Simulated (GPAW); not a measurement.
## Energy-loss spectra of C at finite momentum

Aim: the loss function of C against energy and momentum transfer, as electron energy-loss or inelastic X-ray scattering sees it. The cell comes from an older database entry, whose edges can differ from later determinations, mostly by under a per cent.

Method: DFT, PBE, plane-wave PAW (GPAW data sets), scalar-relativistic, linear-response TDDFT with the ALDA kernel, finite momentum transfer, in GPAW 26.7.0.

The database entry behind the starting cell differs from later determinations by our own check (an axis about 1.2 % long against later determinations), so it need not match the best structure at ambient conditions.

## (1) The starting structure

The structure is hexagonal, space group P6_3mc (No. 186). Conventional cell: a = 2.470 Å, b = 2.470 Å, c = 6.790 Å, α = 90.00°, β = 90.00°, γ = 120.00°. Nearest to C lie 3 C at 1.43 Å. Nearest to C lie 3 C at 1.43 Å.

## (2) Ground state

First the ground state: is it a metal or has it a gap?

This step: DFT, PBE, plane-wave PAW (GPAW data sets), scalar-relativistic, ground state (GPAW 26.7.0).

gs.py

```python
from ase import Atoms
from ase.dft.bandgap import bandgap
from gpaw import GPAW, PW, FermiDirac

atoms = Atoms(['C', 'C', 'C', 'C'],
              cell=[[2.470000000000, 0.000000000000, 0.000000000000],
                    [-1.235000000000, 2.139082747300, 0.000000000000],
                    [0.000000000000, 0.000000000000, 6.790000000000]],
              scaled_positions=[[0.666666666700, 0.333333333300, 0.505000000000],
                                [0.333333333300, 0.666666666700, 0.005000000000],
                                [0.000000000000, 0.000000000000, 0.500000000000],
                                [0.000000000000, 0.000000000000, 0.000000000000]],
              pbc=[True, True, True])
atoms.calc = GPAW(mode=PW(500), xc='PBE', kpts={'size': (12, 12, 4), 'gamma': True},
                  occupations=FermiDirac(0.05), maxiter=150, txt='gs.txt')
print('energy (eV)', atoms.get_potential_energy())
print('Fermi level (eV)', atoms.calc.get_fermi_level())
print('valence electrons', atoms.calc.get_number_of_electrons())
print('gap (eV)', bandgap(atoms.calc, output=None)[0])
print('direct gap (eV)', bandgap(atoms.calc, direct=True, output=None)[0])
atoms.calc.write('gs.gpw')
```

Started as:

```sh
$ OMP_NUM_THREADS=1 python gs.py
```

Numbers of over 12 decimals in the logs are rounded to 6 here.

The log of the run:

```text
__  _  _
 | _ |_)|_||  |
 |__||  | ||/\| - 26.7.0

Versions:
  Python: 3.12.14
  ASE:    3.29.0
  Numpy:  2.5.5
  Scipy:  1.18.1
  Libxc:  7.0.0

Input parameters:
  mode=PW(ecut=500.0),
  kpts=MonkhorstPack(size=(12, 12, 4), gamma=True),
  maxiter=150,
  occupations=Occupations(name='fermi-dirac', width=0.05, fixmagmom=False),
  xc=XC(name='PBE')

Diagonalizing LCAO Hamiltonian
Converting LCAO to pw mode

       C   C
[...]
| band index |      eig [eV] | occ [0-2] |
|          0 |       -13.579 |     2.000 |
|          1 |       -13.305 |     2.000 |
|          2 |        -2.412 |     2.000 |
[...]
|         12 |        14.351 |     0.000 |
|         13 |        16.326 |     0.000 |

No gap
No difference between direct/indirect transitions

--- standard output ---
energy (eV) -36.791078
Fermi level (eV) 6.008745
valence electrons 16.0
gap (eV) 0.0
direct gap (eV) 0.0
[key lines of the parts left out:]
Converged in 9 steps
Free energy:     -36.792274
dipole moment: (-4.885861, -8.462559, -26.129498)  # |e|*Ang
```

Elapsed: 12 s, on 1 thread of Arm Neoverse V2, shared host; peak memory 0.15 GiB.

Read-outs, printed or worked out from the files:

| Quantity | Value |
| --- | --- |
| energy | -36.79 eV |
| Fermi energy | 6.009 eV |
| electrons | 16 |

There are states at the Fermi level within the smearing, so the occupations stay smeared.

## (3) Bands for the response

At the fixed density, many empty bands are solved on the mesh of the response, since the spectrum sums over them.

This step: DFT, PBE, plane-wave PAW (GPAW data sets), scalar-relativistic, bands at fixed density (GPAW 26.7.0).

nscf.py

```python
from ase.dft.bandgap import bandgap
from gpaw import GPAW, FermiDirac

calc = GPAW('gs.gpw').fixed_density(kpts={'size': (18, 18, 6), 'gamma': True}, nbands=46, convergence={'bands': 40},
                                    occupations=FermiDirac(0.05), txt='nscf.txt')
print('gap (eV)', bandgap(calc, output=None)[0])
print('direct gap (eV)', bandgap(calc, direct=True, output=None)[0])
print('top band over the Fermi level (eV)', min(calc.get_eigenvalues(kpt=k)[39] for k in range(len(calc.get_ibz_k_points()))) - calc.get_fermi_level())
calc.write('full.gpw', mode='all')
```

Started as:

```sh
$ OMP_NUM_THREADS=1 python nscf.py
```

The log of the run:

```text
Diagonalizing LCAO Hamiltonian
Converting LCAO to pw mode
convergence criteria:
- Maximum integral of absolute [eigenst]ate change: 4e-08 eV^2 / valence electron
maximum number of iterations: 150

SCF iterations
|iter     |      energy | eigst |  dens |
|iter:   1||             | +3.68 |       |
|iter:   2||             | +2.43 |       |
|iter:   3||             | +1.45 |       |
[...]
|iter:  12||             | -6.58 |       |
|iter:  13||             | -7.26 |       |
|iter:  14||             | -7.80c|       |
SCF steps: 14
  __  _  _
 | _ |_)|_||  |
 |__||  | ||/\| - 26.7.0

Versions:
  Python: 3.12.14
  ASE:    3.29.0
  Numpy:  2.5.5
  Scipy:  1.18.1
  Libxc:  7.0.0

Input parameters:
  mode=PW(ecut=500.0),
  convergence={'bands': 40},
  gpts=array([14, 14, 36]),
  kpts=MonkhorstPack(size=(18, 18, 6), gamma=True),
  maxiter=150,
  nbands=46,
  occupations=Occupations(name='fermi-dirac', width=0.05, fixmagmom=False),
  parallel={},
  xc=XC(name='PBE')

--- standard output ---
gap (eV) 0.0
direct gap (eV) 0.0
top band over the Fermi level (eV) 40.073301
```

It took 2.6 min on 1 thread; peak memory 0.31 GiB.

## (4) Loss with ALDA

ALDA on top of RPA lets exchange and correlation respond too.

This step: DFT, PBE, plane-wave PAW (GPAW data sets), scalar-relativistic, linear-response TDDFT with the ALDA kernel, finite momentum transfer (GPAW 26.7.0).

eels.py

```python
import numpy as np
from gpaw.response.df import DielectricFunction

df = DielectricFunction('full.gpw', frequencies={'type': 'nonlinear', 'domega0': 0.03, 'omega2': 8},
                        ecut=60,
                        eta=0.2,
                        nbands=40,
                        txt='df.txt')
for i, q_c in enumerate([[0.0555555556, 0.0000000000, 0.0000000000], [0.1111111111, 0.0000000000, 0.0000000000], [0.1666666667, 0.0000000000, 0.0000000000], [0.2222222222, 0.0000000000, 0.0000000000], [0.3333333333, 0.0000000000, 0.0000000000], [0.3888888889, 0.0000000000, 0.0000000000]]):
    df.get_eels_spectrum(xc='ALDA', q_c=np.array(q_c), filename=f'eels_{i}.csv')
```

Started as:

```sh
$ OMP_NUM_THREADS=1 python eels.py
```

The log of the run:

```text
Using integrator: PointIntegrator
NonLinearFrequencyDescriptor(from 0.000 to 67.159 eV, 501 points)
Nonperiodic BCs:  [False False False]
Using integrator: PointIntegrator
NonLinearFrequencyDescriptor(from 0.000 to 67.159 eV, 501 points)
Nonperiodic BCs:  [False False False]
Using integrator: PointIntegrator

Calculating chi0 body with:
    Ground state adapter containing:
    Number of spins: 1
    Number of kpoints: 1944
    Number of irreducible kpoints: 202
    Number of completely occupied states: 6
    Number of partially occupied states: 10

    Linear response parametrization:
    q_c: [0.0555555556, 0.0, 0.0]
    Number of frequency points: 501
    Planewave cutoff: 60.0
    Number of bands: 40
    Number of planewaves: 41
    Broadening (eta): 0.2

Integrating chi0 body.

Symmetries of q_c:
    Direct symmetries (Uq -> q): 2
    Indirect symmetries (TUq -> q): 0
In total 2 allowed symmetries.

1026 groups of equivalent kpoints. 47.222222% reduction.

Integral kind: spectral function
```

Elapsed: 3.7 min, on 1 thread; peak memory 0.31 GiB.

Numbers from this step:

* centre of weight of the strongest loss peak in the window: 27.61 eV

The loss function −Im 1/ε(q,E) has structure finer than the step of the table below, so its rows give means over 2 eV, whole bins alone (the curve runs from 0 to 36 eV). Peaks (eV: height): q = 0.16 Å⁻¹ 6.9: 0.988, 28.5: 2.82; q = 0.33 Å⁻¹ 7.1: 1.01, 28.4: 2.56; q = 0.49 Å⁻¹ 7.6: 1.03, 28.2: 2.40; q = 0.65 Å⁻¹ 8.4: 0.953, 29.3: 2.18; q = 0.98 Å⁻¹ 10.1: 0.472, 32.1: 1.76.

The momentum lies along (0.87, 0.50, 0.00); sum at mesh points, not converged in k. Table of loss function −Im 1/ε(q,E) by energy loss; means over each step:

| energy loss (eV) | q = 0.16 Å⁻¹ | q = 0.33 Å⁻¹ | q = 0.49 Å⁻¹ | q = 0.65 Å⁻¹ | q = 0.98 Å⁻¹ | q = 1.14 Å⁻¹ |
| --- | --- | --- | --- | --- | --- | --- |
| 2 | 0.0717 | 0.0526 | 0.0286 | 0.0134 | 0.00562 | 0.00471 |
| 4 | 0.0960 | 0.102 | 0.113 | 0.108 | 0.0700 | 0.0556 |
| 6 | 0.505 | 0.378 | 0.239 | 0.221 | 0.267 | 0.270 |
| 8 | 0.337 | 0.473 | 0.610 | 0.584 | 0.272 | 0.240 |
| 10 | 0.0398 | 0.0475 | 0.0701 | 0.144 | 0.401 | 0.312 |
| 12 | 0.0820 | 0.0777 | 0.0694 | 0.0608 | 0.114 | 0.212 |
| 14 | 0.135 | 0.126 | 0.124 | 0.127 | 0.100 | 0.0948 |
| 16 | 0.256 | 0.235 | 0.205 | 0.174 | 0.165 | 0.158 |
| 18 | 0.407 | 0.364 | 0.320 | 0.283 | 0.218 | 0.208 |
| 20 | 0.594 | 0.584 | 0.522 | 0.432 | 0.300 | 0.265 |
| 22 | 0.979 | 0.944 | 0.843 | 0.725 | 0.469 | 0.367 |
| 24 | 1.55 | 1.42 | 1.32 | 1.16 | 0.768 | 0.605 |
| 26 | 2.10 | 1.96 | 1.79 | 1.58 | 1.14 | 0.922 |
| 28 | 2.68 | 2.47 | 2.16 | 1.87 | 1.51 | 1.28 |
| 30 | 1.88 | 2.02 | 2.06 | 2.01 | 1.62 | 1.49 |
| 32 | 1.09 | 1.21 | 1.40 | 1.60 | 1.69 | 1.55 |
| 34 | 0.834 | 0.877 | 0.972 | 1.09 | 1.32 | 1.36 |

## (5) Loss at finite momentum

At finite momentum transfer the loss function −Im 1/ε shows plasmons and single-particle transitions.

This step: DFT, PBE, plane-wave PAW (GPAW data sets), scalar-relativistic, RPA, finite momentum transfer (GPAW 26.7.0).

Edit eels.py of step 4 so:

```diff
@@ -9,2 +9,2 @@
 for i, q_c in enumerate([[0.0555555556, 0.0000000000, 0.0000000000], [0.1111111111, 0.0000000000, 0.0000000000], [0.1666666667, 0.0000000000, 0.0000000000], [0.2222222222, 0.0000000000, 0.0000000000], [0.3333333333, 0.0000000000, 0.0000000000], [0.3888888889, 0.0000000000, 0.0000000000]]):
-    df.get_eels_spectrum(xc='ALDA', q_c=np.array(q_c), filename=f'eels_{i}.csv')
+    df.get_eels_spectrum(xc='RPA', q_c=np.array(q_c), filename=f'eels_{i}.csv')
```

Started as:

```sh
$ OMP_NUM_THREADS=1 python eels.py
```

The log of the run:

```text
Using integrator: PointIntegrator
NonLinearFrequencyDescriptor(from 0.000 to 67.159 eV, 501 points)
Nonperiodic BCs:  [False False False]
Using integrator: PointIntegrator
NonLinearFrequencyDescriptor(from 0.000 to 67.159 eV, 501 points)
Nonperiodic BCs:  [False False False]
Using integrator: PointIntegrator

Calculating chi0 body with:
    Ground state adapter containing:
    Number of spins: 1
    Number of kpoints: 1944
    Number of irreducible kpoints: 202
    Number of completely occupied states: 6
    Number of partially occupied states: 10

    Linear response parametrization:
    q_c: [0.0555555556, 0.0, 0.0]
    Number of frequency points: 501
    Planewave cutoff: 60.0
    Number of bands: 40
    Number of planewaves: 41
    Broadening (eta): 0.2

Integrating chi0 body.

Symmetries of q_c:
    Direct symmetries (Uq -> q): 2
    Indirect symmetries (TUq -> q): 0
In total 2 allowed symmetries.

1026 groups of equivalent kpoints. 47.222222% reduction.

Integral kind: spectral function
```

Wall time 3.6 min (1 thread); peak memory 0.22 GiB.

The loss function −Im 1/ε(q,E) has structure finer than the step of the table below, so its rows give means over 2 eV, whole bins alone (the curve runs from 0 to 36 eV). Peaks (eV: height): q = 0.16 Å⁻¹ 6.9: 1.00, 28.7: 2.79; q = 0.33 Å⁻¹ 7.2: 1.01, 28.4: 2.52; q = 0.49 Å⁻¹ 7.7: 1.02, 28.2: 2.35; q = 0.65 Å⁻¹ 8.5: 0.938, 29.3: 2.15; q = 0.98 Å⁻¹ 10.2: 0.469, 32.1: 1.78.

The momentum lies along (0.87, 0.50, 0.00); sum at mesh points, not converged in k. Loss function −Im 1/ε(q,E) against energy loss; means over each step:

| energy loss (eV) | q = 0.16 Å⁻¹ | q = 0.33 Å⁻¹ | q = 0.49 Å⁻¹ | q = 0.65 Å⁻¹ | q = 0.98 Å⁻¹ | q = 1.14 Å⁻¹ |
| --- | --- | --- | --- | --- | --- | --- |
| 2 | 0.0718 | 0.0515 | 0.0270 | 0.0123 | 0.00488 | 0.00399 |
| 4 | 0.0961 | 0.0997 | 0.107 | 0.0975 | 0.0579 | 0.0443 |
| 6 | 0.504 | 0.363 | 0.224 | 0.206 | 0.231 | 0.225 |
| 8 | 0.347 | 0.490 | 0.616 | 0.565 | 0.247 | 0.223 |
| 10 | 0.0398 | 0.0482 | 0.0734 | 0.161 | 0.393 | 0.285 |
| 12 | 0.0791 | 0.0744 | 0.0658 | 0.0575 | 0.123 | 0.226 |
| 14 | 0.134 | 0.121 | 0.117 | 0.117 | 0.0895 | 0.0865 |
| 16 | 0.254 | 0.229 | 0.195 | 0.160 | 0.143 | 0.133 |
| 18 | 0.406 | 0.358 | 0.308 | 0.264 | 0.192 | 0.181 |
| 20 | 0.593 | 0.575 | 0.505 | 0.409 | 0.271 | 0.233 |
| 22 | 0.976 | 0.930 | 0.816 | 0.686 | 0.420 | 0.321 |
| 24 | 1.54 | 1.41 | 1.29 | 1.11 | 0.681 | 0.520 |
| 26 | 2.06 | 1.91 | 1.73 | 1.49 | 1.02 | 0.786 |
| 28 | 2.63 | 2.43 | 2.12 | 1.81 | 1.40 | 1.14 |
| 30 | 1.90 | 2.03 | 2.07 | 2.01 | 1.57 | 1.40 |
| 32 | 1.10 | 1.23 | 1.43 | 1.64 | 1.70 | 1.52 |
| 34 | 0.839 | 0.888 | 0.993 | 1.13 | 1.37 | 1.41 |

## (6) Results

| Quantity | Value |
| --- | --- |
| centre of weight of the strongest loss peak in the window (loss with ALDA, q = 0.16 per Å) | 27.6 eV |

At q = 0.16 Å⁻¹ the loss function has distinct maxima near 21.0 eV, 23.5 eV, 27.5 eV and 28.6 eV. Loss with ALDA: the centre of weight of the main loss peak, taken over the points above half height, moves from 27.6 eV at q = 0.16 Å⁻¹ to 28.9 eV at 0.65 Å⁻¹. Loss at finite momentum: the centre of weight of the main loss peak, taken over the points above half height, moves from 27.9 eV at q = 0.33 Å⁻¹ to 29.2 eV at 0.65 Å⁻¹. Heights and fine structure depend on the k-mesh and the broadening typed. The window ends at 36 eV, and stronger loss can lie above it. 

[Machine, clock and banner lines and Python warnings are left out of the logs.]

[Logs are printed without paths, hosts, clocks, repeated set-up lines and the standing remarks that a program may print on its own settings, such as how far it seeks lower states.]

[Hosts, paths, dates, database ids (printed as entryN), source tags and the programs' standing remarks are cut or masked in the printed files.]
